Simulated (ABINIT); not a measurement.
# BN (scaled on purpose to 0.96 of the tabulated volume): shift of the fundamental gap against temperature, fitted and tested on a withheld row

System: BN (scaled on purpose to 0.96 of the tabulated volume), 1 B and 1 N in the cell, space group F-43m. Cell as run: a = 2.529, b = 2.529, c = 2.529 Å, angles 60.0, 60.0, 60.0°, 2 atoms.

Method: DFT LDA, scalar-relativistic, plane waves, PseudoDojo norm-conserving pseudopotentials (ABINIT 10.8.3). Settings shared by all rows: cutoff 42 Ha, 24×24×24 k-mesh, fixed occupations, 4×4×4 q-mesh, fine mesh 24×24×24, 14 bands, sternheimer 1, zcut 0.01 eV, froehlich correction on. The Fröhlich pole makes the plain sum converge as a + b/N at large N. The last two meshes, N = 16 and 24, extrapolate to a = -388 meV, against -396 meV with the analytic term on the densest mesh; coarser meshes do not yet follow the law. Without the analytic Fröhlich term at the zone centre the densest mesh gives -350 meV against -396 meV with it. The difference is the size of the analytic term on this mesh.

Non-adiabatic Allen-Heine-Cardona theory, fixed cell.

Computed values, one withheld:

```tsv
temperature (K)	shift of the fundamental gap (meV)
0	?
100	-397
200	-400
300	-407
400	-421
500	-440
600	-466
700	-494
800	-525
```

Q: Fit the rows given and predict the shift of the fundamental gap at temperature = 0 K.

**Law.** In a one-oscillator model the gap shift follows the Bose–Einstein number n = 1/(exp(Θ/T) − 1). A scan over Θ on the fitted rows gives the least misfit at Θ = 1250 K, and the rest is a straight line in n. In symbols, ΔE = c0 + c1 n, with shift of the fundamental gap in meV.

**Fit.** Least squares on 8 rows: the means are 0.0952434 for n and -443.75 for the value; the sums about the means are Sxx = 0.0689338 and Sxy = -32.7909. So c1 = Sxy/Sxx = -475.69 and c0 = -443.75 − c1 × 0.0952434 = -398.44.

```tsv
temperature (K)	n	computed	fit	computed − fit
100	3.727e-6	-397	-398.4	1.4
200	0.0019342	-400	-399.4	-0.6
300	0.015748	-407	-405.9	-1.1
400	0.045956	-421	-420.3	-0.7
500	0.089425	-440	-441.0	1.0
600	0.14222	-466	-466.1	0.1
700	0.20146	-494	-494.3	0.3
800	0.2652	-525	-524.6	-0.4
```

An adiabatic single oscillator would have c0 = c1/2 = -238 meV; the fit has c0 = -398 meV. The two need not agree: several modes take part, and in a polar crystal a non-adiabatic part adds to the shift at all temperatures.

**Prediction.** At temperature = 0 K, n = 0, so the law predicts -398.4 meV. The computed value is -396 meV, 2.4 above the prediction (0.6 % of it). The row lies beyond the fitted rows, so this is an extrapolation. The miss is 3 times the rms residual of the fit, 0.8.

Measured cost of this study's runs, whether or not they are used above (ABINIT, LDA, BN, 2 atoms, cutoff 42 Ha, q-mesh 4×4×4), all on 5 MPI ranks of Intel Xeon at 2.80GHz (Skylake/Cascade Lake), shared host:

| run | k-mesh | dense mesh | wall time |
| --- | --- | --- | --- |
| phonons and first-order potentials by linear response | 8×8×8 | – | 7.8 min |
| electron-phonon self-energy | 24×24×24 | 24×24×24 | 45 s |

Each time is that of one step. Some steps read the files of earlier runs, which need not all be listed here.

[Launcher and loader lines and one remark on files are left out of these logs.]

[Logs are printed without paths, hosts, clocks, repeated set-up lines and the standing remarks that a program may print on its own settings, such as how far it seeks lower states.]

[Hosts, paths, dates, database ids (printed as entryN), source tags and the programs' standing remarks are cut or masked in the printed files.]
